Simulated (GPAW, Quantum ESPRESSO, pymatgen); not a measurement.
# How much do settings and programs move the PBE cell of Germanium?

The experiment: a structure determination of Germanium (doi:10.1107/S0021889875010965, 1975; from the Crystallography Open Database) gives coordinates of symmetry Fd-3m and, in the standard setting, a = 5.6578 Å, at 298.15 K. Of 2 other database entries left by a screen for date, conditions and known doubts (one for each paper, copies merged, outliers from papers on other subjects dropped), 2 agree within 0.3 % on the edges; their volumes differ by less than 0.1 %. The database also has entries of this formula in P4_32_12 and Cmce, which weren't examined. The calculations give a static lattice, without the thermal and zero-point expansion that the measured cell holds, so a cell somewhat smaller than measured can be the better one. Before PBE is judged against this, how far do numerical settings and the program move its result?

Calculated with Quantum ESPRESSO 7.5; plane-wave DFT, scalar-relativistic, without spin-orbit coupling; levels PBE, program as each step says.

## 1. Starting point

It takes space group Fd-3m (No. 227, cubic). The conventional cell has a = 5.658 Å, b = 5.658 Å, c = 5.658 Å, α = 90.00°, β = 90.00°, γ = 90.00°. Nearest to Ge lie 4 Ge at 2.45 Å.

## 2. PBE, the base run (Quantum ESPRESSO, GBRV 1.5 ultrasoft)

The work starts with PBE at the base settings of this series. The cutoff is 544 eV.

pw.in

```
&control
  calculation = 'vc-relax'
  pseudo_dir = './'
  outdir = './tmp'
  disk_io = 'none'
  tstress = .true.
  tprnfor = .true.
  forc_conv_thr = 3.89e-04
  etot_conv_thr = 1.0e-4
  nstep = 60
/
&system
  ibrav = 0
  nat = 2
  ntyp = 1
  ecutwfc = 40
  ecutrho = 240
  occupations = 'smearing'
  smearing = 'fd'
  degauss = 0.00367
/
&electrons
  conv_thr = 1.0e-08
  mixing_beta = 0.4
  electron_maxstep = 120
/
&ions
/
&cell
  press_conv_thr = 0.15
/
ATOMIC_SPECIES
  Ge 72.630 ge_pbe_v1.4.uspp.F.UPF
CELL_PARAMETERS angstrom
  0.00000000 2.82891000 2.82891000
  2.82891000 0.00000000 2.82891000
  2.82891000 2.82891000 0.00000000
ATOMIC_POSITIONS crystal
  Ge 0.00000000 0.00000000 0.00000000
  Ge 0.25000000 0.25000000 0.25000000
K_POINTS automatic
  10 10 10 0 0 0
```

Command:

```
OMP_NUM_THREADS=1 mpirun -n 4 pw.x -nk 4 -in pw.in > pw.x.log
```

What it wrote:

```text
Program PWSCF v.7.5 starts

     This program is part of the open-source Quantum ESPRESSO suite
     for quantum simulation of materials; please cite
         "P. Giannozzi et al., J. Phys.:Condens. Matter 21 395502 (2009);
         "P. Giannozzi et al., J. Phys.:Condens. Matter 29 465901 (2017);
         "P. Giannozzi et al., J. Chem. Phys. 152 154105 (2020);
          URL
     in publications or presentations arising from this work. More details at

     Parallel version (MPI & OpenMP), running on       4 processor cores
     Number of MPI processes:                 4
     Threads/MPI process:                     1

     MPI processes distributed on     1 nodes
     178282 MiB available memory on the printing compute node when the environment starts

     Current dimensions of program PWSCF are:
     Max number of different atomic species (ntypx) = 10
     Max number of k-points (npk) =  40000
     Max angular momentum in pseudopotentials (lmaxx) =  4
     Message from routine setup:
     using ibrav=0 with symmetry is DISCOURAGED, use correct ibrav instead

     K-points division:     npool     =       4
     Subspace diagonalization in iterative solution of the eigenvalue problem:
     a serial algorithm will be used

     G-vector sticks info
     --------------------
     sticks:   dense  smooth     PW     G-vecs:    dense   smooth      PW
     Sum         955     637    199                19195    10417    1837

     Using Slab Decomposition

     bravais-lattice index     =            0
     lattice parameter (alat)  =       7.5602  a.u.
     unit-cell volume          =     305.5512 (a.u.)^3
     number of atoms/cell      =            2
     number of atomic types    =            1
     number of electrons       =        28.00
     number of Kohn-Sham states=           18
     kinetic-energy cutoff     =      40.0000  Ry
     charge density cutoff     =     240.0000  Ry
     scf convergence threshold =      1.0E-08
     mixing beta               =       0.4000
     number of iterations used =            8  plain     mixing
     energy convergence thresh.=      1.0E-04
     force convergence thresh. =      3.9E-04
     press convergence thresh. =      1.5E-01
     Exchange-correlation=  SLA  PW   PBX  PBC
                           (   1   4   3   4   0   0   0)
     nstep                     =           60

     celldm(1)=   7.560195  celldm(2)=   0.000000  celldm(3)=   0.000000
     celldm(4)=   0.000000  celldm(5)=   0.000000  celldm(6)=   0.000000

     crystal axes: (cart. coord. in units of alat)
               a(1) = (   0.000000   0.707107   0.707107 )
               a(2) = (   0.707107   0.000000   0.707107 )
               a(3) = (   0.707107   0.707107   0.000000 )

     reciprocal axes: (cart. coord. in units 2 pi/alat)
               b(1) = ( -0.707107  0.707107  0.707107 )
               b(2) = (  0.707107 -0.707107  0.707107 )
               b(3) = (  0.707107  0.707107 -0.707107 )

     PseudoPot. # 1 for Ge read from file:
     ./ge_pbe_v1.4.uspp.F.UPF
     Pseudo is Ultrasoft + core correction, Zval = 14.0
     Generated by new atomic code, or converted to UPF format
     Using radial grid of  873 points,  6 beta functions with:
                l(1) =   0
                l(2) =   0
                l(3) =   1
                l(4) =   1
                l(5) =   2
                l(6) =   2
     Q(r) pseudized with  8 coefficients,  rinner =    1.400   1.400   1.400
                                                       1.400   1.400

     atomic species   valence    mass     pseudopotential
     Ge               14.00    72.63000     Ge( 1.00)

     48 Sym. Ops., with inversion, found (24 have fractional translation)

   Cartesian axes

     site n.     atom                  positions (alat units)
         1        Ge     tau(   1) = (   0.0000000   0.0000000   0.0000000  )
         2        Ge     tau(   2) = (   0.3535534   0.3535534   0.3535534  )

     number of k points=    47  Fermi-Dirac smearing, width (Ry)=  0.0037
     [... k-point list left out ...]

     Dense  grid:    19195 G-vectors     FFT dimensions: (  40,  40,  40)

     Smooth grid:    10417 G-vectors     FFT dimensions: (  32,  32,  32)

     Estimated max dynamical RAM per process >      35.00 MB

     Estimated total dynamical RAM >     125.94 MB

     Check: negative core charge=   -0.000001

     Initial potential from superposition of free atoms

     starting charge      27.9983, renormalised to      28.0000
     Starting wfcs are   18 randomized atomic wfcs

     total cpu time spent up to now is        0.6 secs

     per-process dynamical memory:    22.3 Mb

     Self-consistent Calculation

     iteration #  1     ecut=    40.00 Ry     beta= 0.40
     Davidson diagonalization with overlap
     ethr =  1.00E-02,  avg # of iterations =  3.2

     Threshold (ethr) on eigenvalues was too large:
     Diagonalizing with lowered threshold

     Davidson diagonalization with overlap
     ethr =  1.17E-04,  avg # of iterations =  2.5

     total cpu time spent up to now is        1.3 secs

     total energy              =    -427.30006854 Ry
     estimated scf accuracy    <       0.03416052 Ry

     iteration #  2     ecut=    40.00 Ry     beta= 0.40
[...]
--------------------
     sticks:   dense  smooth     PW     G-vecs:    dense   smooth      PW
     Sum         967     649    199                20107    10969    1917

     Using Slab Decomposition

     bravais-lattice index     =            0
     lattice parameter (alat)  =       7.5602  a.u.
     unit-cell volume          =     322.1170 (a.u.)^3
     number of atoms/cell      =            2
     number of atomic types    =            1
     number of electrons       =        28.00
     number of Kohn-Sham states=           18
     kinetic-energy cutoff     =      40.0000  Ry
     charge density cutoff     =     240.0000  Ry
     scf convergence threshold =      1.0E-10
     mixing beta               =       0.4000
     number of iterations used =            8  plain     mixing
     press convergence thresh. =      1.5E-01
     Exchange-correlation=  SLA  PW   PBX  PBC
                           (   1   4   3   4   0   0   0)

     celldm(1)=   7.560195  celldm(2)=   0.000000  celldm(3)=   0.000000
     celldm(4)=   0.000000  celldm(5)=   0.000000  celldm(6)=   0.000000

     crystal axes: (cart. coord. in units of alat)
               a(1) = (  -0.000000   0.719661   0.719661 )
               a(2) = (   0.719661  -0.000000   0.719661 )
               a(3) = (   0.719661   0.719661  -0.000000 )

     reciprocal axes: (cart. coord. in units 2 pi/alat)
               b(1) = ( -0.694771  0.694771  0.694771 )
               b(2) = (  0.694771 -0.694771  0.694771 )
               b(3) = (  0.694771  0.694771 -0.694771 )

     PseudoPot. # 1 for Ge read from file:
     ./ge_pbe_v1.4.uspp.F.UPF
     Pseudo is Ultrasoft + core correction, Zval = 14.0
     Generated by new atomic code, or converted to UPF format
     Using radial grid of  873 points,  6 beta functions with:
                l(1) =   0
                l(2) =   0
                l(3) =   1
                l(4) =   1
                l(5) =   2
                l(6) =   2
     Q(r) pseudized with  8 coefficients,  rinner =    1.400   1.400   1.400
                                                       1.400   1.400

     atomic species   valence    mass     pseudopotential
     Ge               14.00    72.63000     Ge( 1.00)

     48 Sym. Ops., with inversion, found (24 have fractional translation)

   Cartesian axes

     site n.     atom                  positions (alat units)
         1        Ge     tau(   1) = (  -0.0000000   0.0000000   0.0000000  )
         2        Ge     tau(   2) = (   0.3598307   0.3598307   0.3598307  )

     number of k points=    47  Fermi-Dirac smearing, width (Ry)=  0.0037
     [... k-point list left out ...]

     Dense  grid:    20107 G-vectors     FFT dimensions: (  40,  40,  40)

     Smooth grid:    10969 G-vectors     FFT dimensions: (  32,  32,  32)

     Estimated max dynamical RAM per process >      36.52 MB

     Estimated total dynamical RAM >     131.35 MB

     Check: negative core charge=   -0.000001

     Initial potential from superposition of free atoms

     starting charge      27.9983, renormalised to      28.0000
     Starting wfcs are   18 randomized atomic wfcs

[...]
per-process dynamical memory:    37.5 Mb

     Self-consistent Calculation

[...]
total energy              =    -427.30106905 Ry
[...]
iteration #  5     ecut=    40.00 Ry     beta= 0.40
     Davidson diagonalization with overlap
     ethr =  2.08E-08,  avg # of iterations =  2.0

     total cpu time spent up to now is       15.7 secs

     total energy              =    -427.30107003 Ry
     estimated scf accuracy    <       0.00000065 Ry

     iteration #  6     ecut=    40.00 Ry     beta= 0.40
     Davidson diagonalization with overlap
     ethr =  2.31E-09,  avg # of iterations =  2.0

     total cpu time spent up to now is       16.1 secs

     total energy              =    -427.30107022 Ry
     estimated scf accuracy    <       0.00000007 Ry

     iteration #  7     ecut=    40.00 Ry     beta= 0.40
     Davidson diagonalization with overlap
     ethr =  2.36E-10,  avg # of iterations =  2.0

     total cpu time spent up to now is       16.5 secs

     total energy              =    -427.30107027 Ry
     estimated scf accuracy    <       0.00000001 Ry

     iteration #  8     ecut=    40.00 Ry     beta= 0.40
     Davidson diagonalization with overlap
     ethr =  3.64E-11,  avg # of iterations =  2.0

     total cpu time spent up to now is       16.9 secs

     total energy              =    -427.30107028 Ry
     estimated scf accuracy    <          3.6E-10 Ry

     iteration #  9     ecut=    40.00 Ry     beta= 0.40
     Davidson diagonalization with overlap
     ethr =  1.30E-12,  avg # of iterations =  2.0

     total cpu time spent up to now is       17.3 secs

     End of self-consistent calculation
     [... eigenvalues left out ...]
     the Fermi energy is     7.7606 ev

!    total energy              =    -427.30107029 Ry
     estimated scf accuracy    <          5.2E-12 Ry
     smearing contrib. (-TS)   =      -0.00006586 Ry
     internal energy E=F+TS    =    -427.30100442 Ry

     The total energy is F=E-TS. E is the sum of the following terms:
     one-electron contribution =    -284.04376654 Ry
     hartree contribution      =     167.37933435 Ry
     xc contribution           =    -116.58125487 Ry
     ewald contribution        =    -194.05531737 Ry

     convergence has been achieved in   9 iterations

     Forces acting on atoms (cartesian axes, Ry/au):

     atom    1 type  1   force =     0.00000000    0.00000000    0.00000000
     atom    2 type  1   force =     0.00000000    0.00000000    0.00000000

     Total force =     0.000000     Total SCF correction =     0.000000

     Computing stress (Cartesian axis) and pressure

          total   stress  (Ry/bohr**3)                   (kbar)     P=        0.38
   0.00000256   0.00000000  -0.00000000            0.38        0.00       -0.00
   0.00000000   0.00000256   0.00000000            0.00        0.38        0.00
  -0.00000000   0.00000000   0.00000256           -0.00        0.00        0.38

     Message from routine punch:
     Nothing written, as per user request (disk_io='none')

     [... timings left out ...]
=------------------------------------------------------------------------------=
   JOB DONE.
=------------------------------------------------------------------------------=
```

Elapsed: 18 s, on 4 MPI ranks of Arm Neoverse V1, shared host; peak memory 0.29 GiB; 72 s of CPU time.

Relaxation path:

| step | energy less that of the first step (eV) | largest force (eV/Å) | volume (Å³) |
| --- | --- | --- | --- |
| 1 | 0.0000 | 0.0000 | 45.28 |
| 2 | -0.0152 | 0.0000 | 46.11 |
| 3 | -0.0243 | 0.0000 | 47.04 |
| 4 | -0.0262 | 0.0000 | 47.69 |
| 5 | -0.0262 | 0.0000 | 47.73 |
| 6 | -0.0264 | 0.0000 | 47.73 |

| conventional cell, symmetrised | before | after | change |
| --- | --- | --- | --- |
| a (Å) | 5.658 | 5.758 | +1.8 % |
| b (Å) | 5.658 | 5.758 | +1.8 % |
| c (Å) | 5.658 | 5.758 | +1.8 % |
| volume (Å³/atom) | 22.64 | 23.87 | +5.4 % |

Final coordinates:

```
CELL_PARAMETERS angstrom
0.00000 2.87914 2.87914
2.87914 0.00000 2.87914
2.87914 2.87914 0.00000
ATOMIC_POSITIONS crystal
Ge 0.00000 0.00000 0.00000
Ge 0.25000 0.25000 0.25000
```

Quantum ESPRESSO ends a cell relaxation with one calculation on a basis chosen anew, whose energy isn't comparable with those of the walk. The program keeps the symmetry of the start, so no distortion to lower symmetry was tested.

Conventional cell: a = 5.7583 Å (+1.78 %); volume 23.866 Å³ an atom.

PBE: volume error +5.4 %.

## 3. PBE, k-mesh 5×5×5

This run takes the base input with another k-mesh, to see whether the cell has converged in Brillouin-zone sampling.

pw.in: that of step 2 with these lines changed.

```diff
@@ -41,2 +41,2 @@
 K_POINTS automatic
-  10 10 10 0 0 0
+  5 5 5 0 0 0
```

What it wrote:

```text
[banner, memory and clock lines left out]
Program PWSCF v.7.5 starts

          URL

     Message from routine setup:
     using ibrav=0 with symmetry is DISCOURAGED, use correct ibrav instead

     G-vector sticks info

     bravais-lattice index     =            0
     lattice parameter (alat)  =       7.5602  a.u.
     unit-cell volume          =     305.5512 (a.u.)^3
     number of atoms/cell      =            2
[...]
Total force =     0.000000     Total SCF correction =     0.000000

     Computing stress (Cartesian axis) and pressure

          total   stress  (Ry/bohr**3)                   (kbar)     P=        0.68
[...]
0.00000000   0.00000461   0.00000000            0.00        0.68        0.00
   0.00000000   0.00000000   0.00000461            0.00        0.00        0.68

     Message from routine punch:
     Nothing written, as per user request (disk_io='none')

     [... timings left out ...]
[key lines of the parts left out:]
!    total energy              =    -427.29420580 Ry
the Fermi energy is     7.7248 ev
convergence has been achieved in   9 iterations
```

Elapsed: 8 s, on 4 MPI ranks; peak memory 0.27 GiB.

Conventional cell: a = 5.7680 Å (+1.95 %); volume 23.988 Å³ an atom.

PBE, k-mesh 5×5×5: volume error +6.0 %, against +5.4 % for PBE; the edges move by 0.17 % at most.

## 4. PBE, cutoff 735 eV

This run takes the base input with another plane-wave cutoff, for wavefunctions and density alike. Stress converges more slowly with the basis than energy does, so cells feel a low cutoff first.

pw.in: that of step 3 with these lines changed.

```diff
@@ -15,4 +15,4 @@
   ntyp = 1
-  ecutwfc = 40
-  ecutrho = 240
+  ecutwfc = 54
+  ecutrho = 324
   occupations = 'smearing'
@@ -41,2 +41,2 @@
 K_POINTS automatic
-  5 5 5 0 0 0
+  10 10 10 0 0 0
```

What it wrote:

```text
[banner, memory and clock lines left out]
Program PWSCF v.7.5 starts

          URL

     Message from routine setup:
     using ibrav=0 with symmetry is DISCOURAGED, use correct ibrav instead

     G-vector sticks info

     bravais-lattice index     =            0
     lattice parameter (alat)  =       7.5602  a.u.
     unit-cell volume          =     305.5512 (a.u.)^3
     number of atoms/cell      =            2
[...]
Total force =     0.000000     Total SCF correction =     0.000000

     Computing stress (Cartesian axis) and pressure

          total   stress  (Ry/bohr**3)                   (kbar)     P=        0.43
[...]
0.00000000   0.00000289   0.00000000            0.00        0.43        0.00
   0.00000000   0.00000000   0.00000289            0.00        0.00        0.43

     Message from routine punch:
     Nothing written, as per user request (disk_io='none')

     [... timings left out ...]
[key lines of the parts left out:]
!    total energy              =    -427.30199670 Ry
the Fermi energy is     7.7641 ev
convergence has been achieved in   9 iterations
```

Elapsed: 35 s, on 4 MPI ranks; peak memory 0.36 GiB.

Conventional cell: a = 5.7578 Å (+1.77 %); volume 23.861 Å³ an atom.

PBE, cutoff 735 eV: volume error +5.4 %, against +5.4 % for PBE; the edges move by 0.01 % at most.

## 5. PBE, cutoff 408 eV

This run takes the base input with another plane-wave cutoff, for wavefunctions and density alike. Stress converges more slowly with the basis than energy does, so cells feel a low cutoff first.

pw.in: that of step 4 with these lines changed.

```diff
@@ -15,4 +15,4 @@
   ntyp = 1
-  ecutwfc = 54
-  ecutrho = 324
+  ecutwfc = 30
+  ecutrho = 180
   occupations = 'smearing'
```

What it wrote:

```text
[banner, memory and clock lines left out]
Program PWSCF v.7.5 starts

          URL

     Message from routine setup:
     using ibrav=0 with symmetry is DISCOURAGED, use correct ibrav instead

     G-vector sticks info

     bravais-lattice index     =            0
     lattice parameter (alat)  =       7.5602  a.u.
     unit-cell volume          =     305.5512 (a.u.)^3
     number of atoms/cell      =            2
[...]
Total force =     0.000000     Total SCF correction =     0.000000

     Computing stress (Cartesian axis) and pressure

          total   stress  (Ry/bohr**3)                   (kbar)     P=      -62.44
[...]
0.00000000  -0.00042447   0.00000000            0.00      -62.44        0.00
   0.00000000   0.00000000  -0.00042447            0.00        0.00      -62.44

     Message from routine punch:
     Nothing written, as per user request (disk_io='none')

     [... timings left out ...]
[key lines of the parts left out:]
!    total energy              =    -427.25924347 Ry
the Fermi energy is     9.5281 ev
convergence has been achieved in   8 iterations
```

The job ended after 12 s (4 MPI ranks; peak memory 0.24 GiB).

Conventional cell: a = 5.5366 Å (-2.14 %); volume 21.215 Å³ an atom.

The last calculation, on a fresh basis, leaves -6.24 GPa. So large a residue means that the walk and the final basis disagree, and the cell can't be trusted at this setting.

PBE, cutoff 408 eV: volume error -6.3 %, against +5.4 % for PBE; the edges move by 3.85 % at most.

It is left out of the comparison.

(Continued in part 2 of 2.)

[Logs are printed without paths, hosts, clocks, repeated set-up lines and the standing remarks that a program may print on its own settings, such as how far it seeks lower states.]

[Hosts, paths, dates, database ids (printed as entryN), source tags and the programs' standing remarks are cut or masked in the printed files.]

[Quantum ESPRESSO's closing line is left out.]
